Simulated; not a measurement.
## The substitutional impurity Br_S in Al2HgS4 (I-4) at charge +1

One charge state (+1) of a substitutional impurity in Al2HgS4 (I-4), run in a cell of 56 host atoms with 1 S taken out and 1 Br put in.

Calculated with an electronic-structure code; plane-wave PAW DFT, PBEsol; relaxation and single points of a defect supercell at fixed charge in a uniform background.

Report form: the programs' logs are mostly left out.

## (1) The structure

The cell holds 56 atoms: 16 Al, 8 Hg, 31 S and 1 Br. Cell: a = 12.839 Å, b = 12.839 Å, c = 12.839 Å, α = 129.2°, β = 129.2°, γ = 74.7°. It derives from Al2HgS4 (space group I-4). Nearest the centre at fractional (0.567, 0.296, 0.501): Br39 at 0.00 Å, Al36 at 2.26 Å, Al37 at 2.27 Å, Hg52 at 2.54 Å, S33 at 3.56 Å, S41 at 3.59 Å, S14 at 3.59 Å, S6 at 3.60 Å. The cell carries charge +1.

Known beforehand: the electronic dielectric constant, (6.12, 6.12, 5.71), and the static one, (10.48, 10.48, 9.47), computed on the host (DFPT, PBEsol).

The cell's shortest repeat is 11.0 Å.

## (2) Relaxing the atoms, PBEsol

Each atom starts 0.03 Å or so off its site in a random direction. Forces are taken at the zone centre alone. The cell holds 1 electron fewer than the neutral one, with a uniform background that keeps it neutral on the whole.

qp1.relax/input.yaml

```yaml
crystal:
  lattice:
    - [-5.50830388, 5.50830388, 10.20565137]
    - [5.50830388, -5.50830388, 10.20565137]
    - [5.50830388, 5.50830388, -10.20565137]
  atoms:
    - { symbol: Al, position: [0.125, 0.375, 0.25] }
    - { symbol: Al, position: [0.25, 0.25, 0.0] }
    - { symbol: Hg, position: [0.0, 0.0, 0.0] }
    - { symbol: S, position: [0.06738923, 0.29578244, 0.00051795] }
    - { symbol: S, position: [0.29526449, 0.06687128, 0.49948205] }
    - { symbol: S, position: [0.20421756, 0.20473551, 0.27160679] }
    - { symbol: S, position: [0.43312872, 0.43261077, 0.22839321] }
    - { symbol: Al, position: [0.125, 0.375, 0.75] }
    - { symbol: Al, position: [0.25, 0.25, 0.5] }
    - { symbol: Hg, position: [0.0, 0.0, 0.5] }
    - { symbol: S, position: [0.06738923, 0.29578244, 0.50051795] }
    - { symbol: S, position: [0.29526449, 0.06687128, 0.99948205] }
    - { symbol: S, position: [0.20421756, 0.20473551, 0.77160679] }
    - { symbol: S, position: [0.43312872, 0.43261077, 0.72839321] }
    - { symbol: Al, position: [0.125, 0.875, 0.25] }
    - { symbol: Al, position: [0.25, 0.75, 0.0] }
    - { symbol: Hg, position: [0.0, 0.5, 0.0] }
    - { symbol: S, position: [0.06738923, 0.79578244, 0.00051795] }
    - { symbol: S, position: [0.29526449, 0.56687128, 0.49948205] }
    - { symbol: S, position: [0.20421756, 0.70473551, 0.27160679] }
    - { symbol: S, position: [0.43312872, 0.93261077, 0.22839321] }
    - { symbol: Al, position: [0.125, 0.875, 0.75] }
    - { symbol: Al, position: [0.25, 0.75, 0.5] }
    - { symbol: Hg, position: [0.0, 0.5, 0.5] }
    - { symbol: S, position: [0.06738923, 0.79578244, 0.50051795] }
    - { symbol: S, position: [0.29526449, 0.56687128, 0.99948205] }
    - { symbol: S, position: [0.20421756, 0.70473551, 0.77160679] }
    - { symbol: S, position: [0.43312872, 0.93261077, 0.72839321] }
    - { symbol: Al, position: [0.625, 0.375, 0.25] }
    - { symbol: Al, position: [0.75, 0.25, 0.0] }
    - { symbol: Hg, position: [0.5, 0.0, 0.0] }
    - { symbol: S, position: [0.56738923, 0.29578244, 0.00051795] }
    - { symbol: S, position: [0.79526449, 0.06687128, 0.49948205] }
    - { symbol: S, position: [0.70421756, 0.20473551, 0.27160679] }
    - { symbol: S, position: [0.93312872, 0.43261077, 0.22839321] }
    - { symbol: Al, position: [0.625, 0.375, 0.75] }
    - { symbol: Al, position: [0.75, 0.25, 0.5] }
    - { symbol: Hg, position: [0.5, 0.0, 0.5] }
    - { symbol: Br, position: [0.56738923, 0.29578244, 0.50051795] }
    - { symbol: S, position: [0.79526449, 0.06687128, 0.99948205] }
    - { symbol: S, position: [0.70421756, 0.20473551, 0.77160679] }
    - { symbol: S, position: [0.93312872, 0.43261077, 0.72839321] }
    - { symbol: Al, position: [0.625, 0.875, 0.25] }
    - { symbol: Al, position: [0.75, 0.75, 0.0] }
    - { symbol: Hg, position: [0.5, 0.5, 0.0] }
    - { symbol: S, position: [0.56738923, 0.79578244, 0.00051795] }
    - { symbol: S, position: [0.79526449, 0.56687128, 0.49948205] }
    - { symbol: S, position: [0.70421756, 0.70473551, 0.27160679] }
    - { symbol: S, position: [0.93312872, 0.93261077, 0.22839321] }
    - { symbol: Al, position: [0.625, 0.875, 0.75] }
    - { symbol: Al, position: [0.75, 0.75, 0.5] }
    - { symbol: Hg, position: [0.5, 0.5, 0.5] }
    - { symbol: S, position: [0.56738923, 0.79578244, 0.50051795] }
    - { symbol: S, position: [0.79526449, 0.56687128, 0.99948205] }
    - { symbol: S, position: [0.70421756, 0.70473551, 0.77160679] }
    - { symbol: S, position: [0.93312872, 0.93261077, 0.72839321] }
  host:
    repeats: [2, 2, 2]
    atoms:
      - { symbol: Al, position: [0.25, 0.75, 0.5] }
      - { symbol: Al, position: [0.5, 0.5, 0.0] }
      - { symbol: Hg, position: [0.0, 0.0, 0.0] }
      - { symbol: S, position: [0.13477846, 0.59156487, 0.00103589] }
      - { symbol: S, position: [0.59052898, 0.13374256, 0.99896411] }
      - { symbol: S, position: [0.40843513, 0.40947102, 0.54321358] }
      - { symbol: S, position: [0.86625744, 0.86522154, 0.45678642] }
total_charge: 1
basis:
  ecutwfc: 420
  xc_grid: 2
hamiltonian:
  xc: pbesol
kpoints:
  mp_grid: { grid: [1, 1, 1] }
scf:
  occupations: { method: fixed }
  max_iter: 60
output:
  forces: true
  charged_corrections:
    epsilon: [6.12, 6.12, 5.71]
    static_epsilon: [10.48, 10.48, 9.47]
    defect_position: [0.572681, 0.29873, 0.506774]
relax:
  f_tol: 0.02
  max_steps: 80
  random_displacement: { amplitude: 0.03, seed: 9630 }
checkpoint:
  write: "../qp1.relax.run"
  compress: false
  write_wavefunctions: true
  write_every: 100000
```

Command:

```
$ dft run input.yaml --threads 4 --pin off --max-ram 6594MiB --backend cpu --events-out ev --progress --plain --runs-dir out
```

It took 15 s on 4 threads of AMD EPYC 9R45, shared host; peak memory 1.6 GiB.

The steps of the relaxation:

```tsv
step	energy less that of the first step (eV)	largest force component (eV/Å)
1	0.0000	2.3216
2	-1.1276	0.8217
3	-1.4141	0.2061
4	-1.4562	0.0644
5	-1.4623	0.0455
6	-1.4649	0.0187
```

The atoms that moved most (Å, from the sites as typed, ahead of the random displacement, the mean shift of all atoms taken out):

```tsv
atom	dx	dy	dz	length
Hg52	0.277	-0.392	0.370	0.606
Al37	-0.157	0.117	0.111	0.225
Al36	0.114	0.094	-0.135	0.200
S7	-0.101	-0.024	0.038	0.110
S34	-0.075	-0.012	0.002	0.076
Hg31	-0.038	-0.031	-0.049	0.069
Br39	0.030	-0.004	0.061	0.068
Al29	-0.040	0.039	0.032	0.064
```

The largest force component ends at 0.0187 eV/Å, within the tolerance of 0.02 eV/Å. The energy fell by 1.46 eV, counted from the randomly displaced start.

Neighbours of Br39 at the end:

```tsv
atom	distance (Å)
Al37	2.469
Al36	2.476
Hg52	3.085
S6	3.621
S33	3.621
S14	3.641
S41	3.644
S21	3.661
```

## (3) Levels and charges at this geometry

This run also reports how far each state near the gap is spread.

qp1.point/input.yaml

```yaml
crystal:
  checkpoint: "../qp1.relax.run"
  host: checkpoint
total_charge: 1
basis:
  ecutwfc: 420
  xc_grid: 2
hamiltonian:
  xc: pbesol
kpoints:
  mp_grid: { grid: [1, 1, 1] }
scf:
  occupations: { method: fixed }
  max_iter: 60
output:
  forces: true
  eigenvalues: true
  charged_corrections:
    epsilon: [6.12, 6.12, 5.71]
    static_epsilon: [10.48, 10.48, 9.47]
    defect_position: [0.572681, 0.29873, 0.506774]
  eigenstates: { localisation: true }
  populations: true
  band_densities: [{ bands: [v1, v1] }, { bands: [c1, c1] }]
  write_density: true
  write_potential: true
  volumetric_format: npy
checkpoint:
  read: "../qp1.relax.run"
  write: "../qp1.point.run"
  compress: false
  write_wavefunctions: false
  write_every: 100000
```

The job ended after 3 s (4 threads; peak memory 1.5 GiB; 10 s of CPU time).

States next to the filling edge at the first k-point, on the run's own zero (eigenstates.tsv). The participation number counts the atoms that a state is spread over, of 56; bands count from 0.

```tsv
spin	band	energy (eV)	occupation	participation	largest share on	share
both	194	4.903	2.00	19.9	S5	0.12
both	195	4.915	2.00	26.7	S11	0.08
both	196	4.963	2.00	28.7	S25	0.07
both	197	4.985	2.00	27.0	S27	0.09
both	198	4.991	2.00	32.8	S48	0.07
both	199	5.001	2.00	38.4	S32	0.05
both	200	7.160	0.00	43.6	Hg52	0.05
both	201	7.651	0.00	31.7	Hg52	0.09
both	202	7.702	0.00	33.9	Hg45	0.07
both	203	7.936	0.00	38.4	Hg38	0.06
both	204	8.351	0.00	44.2	Hg52	0.07
```

Under PBEsol at the zone centre alone, the highest filled state is spread over 38 of 56 atoms, and the lowest empty one, 2.16 eV above it, is spread over 44 of 56 atoms.

Valence electrons by atom (Löwdin), nearest atoms first, with the excess over far atoms of the same element, which can also hold differences between inequivalent host sites (the log counts sites from 0):

```tsv
atom	distance from the centre (Å)	electrons	excess
Br39	0.07	7.037	-
Al36	2.46	2.463	0.008
Al37	2.49	2.438	-0.017
Hg52	3.14	18.858	0.038
S6	3.58	6.442	0.010
S21	3.60	6.443	0.011
S33	3.60	6.422	-0.010
S41	3.60	6.426	-0.006
```

Smooth density of the highest filled band in the ab plane at fractional z = 0.501, through the centre, with atoms of S and Al and Hg and Br within 0.45 Å of it.

Ten even steps from '0' (-0.15 × 1e-2 Å⁻³) to '9' (1.03 × 1e-2 Å⁻³), each cell a mean:
```
521111111111111114531111111111111114
111111111111111111111111111111111111
111111111111111111111111111111111111
112222111111111111222111111111111111
430122111111111111221111111111111112
465211111111111111111111111111111112
234311111111111111111111111111111111
111111111111111111111111111111111111
111111111111111111111111111111111111
111111111211111111211111123311211111
211111111101111136631111123421211111
951111111111111112221111112332111115
521111111111111111111111111111111114
111111111111111111111111111111111111
111111111111111111111111111111111111
111111111111111111111111111111111111
110111111111111111111111111111111111
111221111111111111111111111111111111
111111111111111111111111111111111111
111111111111111111111111111111111111
111111111211111111111111111111111111
111111123421111111111111111111111111
211111123521211112211111111100111111
951111112332111126841111111111111114
```
Columns run along a (12.8 Å), rows up along b (12.8 Å). Atoms in or near the plane, at fractional coordinates: S at (0.29, 0.07), Al at (0.25, 0.25), Hg at (0.00, 0.00), S at (0.07, 0.30), S at (0.29, 0.57), Al at (0.25, 0.75), Hg at (0.00, 0.50), S at (0.06, 0.80), S at (0.80, 0.06), Al at (0.77, 0.24), Hg at (0.50, 0.00), Br at (0.57, 0.30), S at (0.80, 0.57), Al at (0.75, 0.75) and more.

Smooth density of the lowest empty band in the ab plane at fractional z = 0.501, through the centre, with atoms of S and Al and Hg and Br within 0.45 Å of it.

Ten steps, logarithmic in the rise over the least value, from '0' (0.01 × 1e-2 Å⁻³) to '9' (4.02 × 1e-2 Å⁻³), each cell a mean:
```
855654332100003537856654333210002435
245544333322223454456544333332223444
122212233343333332222212233343333321
467640134454443210467641134454433200
355652023455543310456652024555443210
001110222245544321010111232345443221
223333444223444433333334554323333322
333344444201134444444444554311122333
433344443045313444555444443124301344
554434444258742436556544432047631456
445444444327852459957654332026751455
964554443215631448847654331024521327
855654433210002454456543322100003446
345543333332222344444333222222223454
122211233343333332111001233333333332
467640134444443321023430234454443210
356662024455443320022441244555544310
000110232345443321012330344345554321
222233454323333222100001455334444333
333344555311122233221112444311233444
444444443124201344432223333123202445
655444433147741466554333333147741466
555544332026751565555443333126751465
965654332025531438955654333114541327
```
Columns run along a (12.8 Å), rows up along b (12.8 Å). Atoms in or near the plane, at fractional coordinates: S at (0.29, 0.07), Al at (0.25, 0.25), Hg at (0.00, 0.00), S at (0.07, 0.30), S at (0.29, 0.57), Al at (0.25, 0.75), Hg at (0.00, 0.50), S at (0.06, 0.80), S at (0.80, 0.06), Al at (0.77, 0.24), Hg at (0.50, 0.00), Br at (0.57, 0.30), S at (0.80, 0.57), Al at (0.75, 0.75) and more.

Valence density in the ab plane at fractional z = 0.501, through the centre, with atoms of S and Al and Hg and Br within 0.45 Å of it. It is the smooth field of the valence electrons, not physical close to the nuclei.

Ten steps, logarithmic in the rise over the least value, from '0' (0 e/Å³) to '9' (14 e/Å³), each cell a mean:
```
986310000112211368986310000122211368
654210000000000135654210000000000124
333210000000000012233210000000000012
344432110110000012344432100110000012
442443211111100012442443211111100012
344443210011100001344443210011100001
123332211111100000123332211011100000
001111112222100000001111112222100000
000000023443211233210000013343210000
210000023444433578752000023444421122
753100023433433689974100013433433367
986210012344332478874200002344433479
986310000112111134542100000122211368
554210000000000001111000000000000124
233210000000000001233210000000000011
344432100110000012444432100010000012
443443211111100012442343211111100012
344443210011100001344443221001100001
123332211011100000123332211001100000
001111112222100000001111112222100000
000000013443210000000000012343210000
210000023444431122210000023444431122
753100013433433367752100013433432357
986310012344433489985200002344432479
```
Columns run along a (12.8 Å), rows up along b (12.8 Å). Atoms in or near the plane, at fractional coordinates: S at (0.29, 0.07), Al at (0.25, 0.25), Hg at (0.00, 0.00), S at (0.07, 0.30), S at (0.29, 0.57), Al at (0.25, 0.75), Hg at (0.00, 0.50), S at (0.06, 0.80), S at (0.80, 0.06), Al at (0.77, 0.24), Hg at (0.50, 0.00), Br at (0.57, 0.30), S at (0.80, 0.57), Al at (0.75, 0.75) and more.

## (4) A faulty input

The same state is set up once more, with less care.

qp1.try1/input.yaml

```yaml
crystal:
  lattice:
    - [-5.50830388, 5.50830388, 10.20565137]
    - [5.50830388, -5.50830388, 10.20565137]
    - [5.50830388, 5.50830388, -10.20565137]
  atoms:
    - { symbol: Al, position: [0.12487433, 0.37466828, 0.25066481] }
    - { symbol: Al, position: [0.24691142, 0.24512432, -0.00555113] }
[... 3 atom lines left out ...]
    - { symbol: S, position: [0.20614457, 0.20566534, 0.27396991] }
[... 5 atom lines left out ...]
    - { symbol: S, position: [0.29516839, 0.06558802, 1.00017832] }
[... 1 atom line left out ...]
    - { symbol: S, position: [0.43180006, 0.43340712, 0.7302439] }
[... 6 atom lines left out ...]
    - { symbol: S, position: [0.43435546, 0.93281027, 0.22959278] }
[... 11 atom lines left out ...]
    - { symbol: S, position: [0.79769017, 0.06418111, 0.50057946] }
    - { symbol: S, position: [0.70352586, 0.19815845, 0.26393981] }
[... 1 atom line left out ...]
    - { symbol: Al, position: [0.62731253, 0.3788793, 0.76919371] }
    - { symbol: Al, position: [0.76639222, 0.24136218, 0.49667156] }
[... 1 atom line left out ...]
    - { symbol: Br, position: [0.57035203, 0.30161332, 0.50315905] }
[... 1 atom line left out ...]
    - { symbol: S, position: [0.70351562, 0.20153595, 0.76961382] }
    - { symbol: S, position: [0.93491626, 0.43290204, 0.7296692] }
[... 9 atom lines left out ...]
    - { symbol: Hg, position: [0.4829488, 0.54342811, 0.48986001] }
[... 3 atom lines left out ...]
    - { symbol: S, position: [0.93259687, 0.9329518, 0.72959419] }
  host:
    repeats: [2, 2, 2]
    atoms:
      - { symbol: Al, position: [0.25, 0.75, 0.5] }
      - { symbol: Al, position: [0.5, 0.5, 0.0] }
      - { symbol: Hg, position: [0.0, 0.0, 0.0] }
      - { symbol: S, position: [0.13477846, 0.59156487, 0.00103589] }
      - { symbol: S, position: [0.59052898, 0.13374256, 0.99896411] }
      - { symbol: S, position: [0.40843513, 0.40947102, 0.54321358] }
      - { symbol: S, position: [0.86625744, 0.86522154, 0.45678642] }
total_charge: 1
basis:
  ecutwfc: 420
  xc_grid: 2
hamiltonian:
  xc: pbesol
  hubbard: { sites: [{ species: Al, l: f, u_eff: 4.0 }] }
kpoints:
  mp_grid: { grid: [1, 1, 1] }
scf:
  occupations: { method: fixed }
  max_iter: 75
output:
  forces: true
  eigenvalues: true
  charged_corrections:
    epsilon: [6.12, 6.12, 5.71]
    static_epsilon: [10.48, 10.48, 9.47]
    defect_position: [0.572681, 0.29873, 0.506774]
```

Wall time 0.1 s (4 threads); peak memory 0.11 GiB.

The program refused the input before any cycle.

The program's message: “Error: inconsistent input (hamiltonian.hubbard.sites[].l, hamiltonian.hubbard.sites[].shell): the file of Al doesn't list 4f, and it can't be added: PBE doesn't bind the shell 4f of the free atom, who …”

The fault put into the input: a U on a shell that isn't there.

What was changed: hamiltonian.hubbard = {"sites": [{"species": "Al", "l": "f", "u_eff": 4.0}]}.

## (5) A twin run

A result that moves with a numerical setting isn't converged in it, so settings are changed against the first run's last step.

qp1.try2/input.yaml, as its differences from qp1.try1/input.yaml of step 4:

```diff
@@ -43,3 +43,3 @@
 basis:
-  ecutwfc: 420
+  ecutwfc: "58.8 Ry"
   xc_grid: 2
@@ -47,3 +47,2 @@
   xc: pbesol
-  hubbard: { sites: [{ species: Al, l: f, u_eff: 4.0 }] }
 kpoints:
@@ -52,3 +51,3 @@
   occupations: { method: fixed }
-  max_iter: 75
+  max_iter: 60
 output:
```

The job ended after 9.5 s (4 threads; peak memory 3.2 GiB; 35 s of CPU time).

The change under test: basis.ecutwfc = "58.8 Ry" (was 420). Keys that steer the run, such as step limits, occupations and the start, can differ too, as the input shows.

The energy moves by -0.036 eV against the sound run on this structure.

From the caveats of place-levels on the PBEsol run of this state at the zone centre alone, each cut to its opening words:

- charge +1: how wide its charge is, is not read beside other atoms or cores, and a band state would take no correction
- charge +1: its only k-point is the zone centre, where a defect's energies can be off by tenths of an eV or more
- charge +1: its displacements don't fall off away from the defect: farther atoms stand 0.037 Å off the host's places

## (6) Summary of results

| Item | Value |
| --- | --- |
| charge | +1 |
| total moment | none, the run has no spin polarisation |
| energy gained in the first finished relaxation of this state as set up | 1.46 eV, from the randomly displaced start |
| largest displacement from the ideal sites | 0.61 Å |
| neighbours of Br39 | Al 2.47, Al 2.48, Hg 3.09, S 3.62, S 3.62, S 3.64, S 3.64, S 3.66 Å |
| correction by place-levels, image charge and alignment (PBEsol) | 0.22 eV |
| move of Br39 off its site | 0.07 Å |
| highest filled state at the first k-point | spread over 38 of 56 atoms |
| lowest empty state at the first k-point | 2.16 eV above it, spread over 44 of 56 atoms |

What this shows: At charge +1 the cell relaxes by 1.46 eV from its start (a figure that depends in part on that start) in its first finished relaxation; after the last one (PBEsol) atoms stand up to 0.61 Å from the ideal sites; at the first k-point the highest filled state is spread over 38 of 56 atoms and the lowest empty one lies 2.16 eV above it. place-levels (PBEsol) holds charge +1 at 0 μB, and puts (+1/0) at 1.95 eV above the valence top, with a gap of 2.14 eV. The energy fell by 1.465 eV from the randomly displaced start; against the sites as typed, Hg52 ends farthest off, by 0.61 Å, once the mean shift is taken out. Limits: sampling at the zone centre alone can move energies of charged and open-shell states by tenths of an eV or more in cells of this size; PBEsol makes the gap too small and tends to spread out bound carriers; spin–orbit coupling, which can matter with heavy atoms, is left out.

[Logs are printed without paths, hosts, clocks, repeated set-up lines and the standing remarks that a program may print on its own settings, such as how far it seeks lower states.]

[Hosts, paths, dates, database ids (printed as entryN), source tags and the programs' standing remarks are cut or masked in the printed files.]

[A defect's name tells the site on which it was built; relaxed atoms can leave that site.]

[For some hosts the program warned that the k-mesh of the response run may be too coarse for force constants and the static dielectric constant; such warnings are not shown here.]
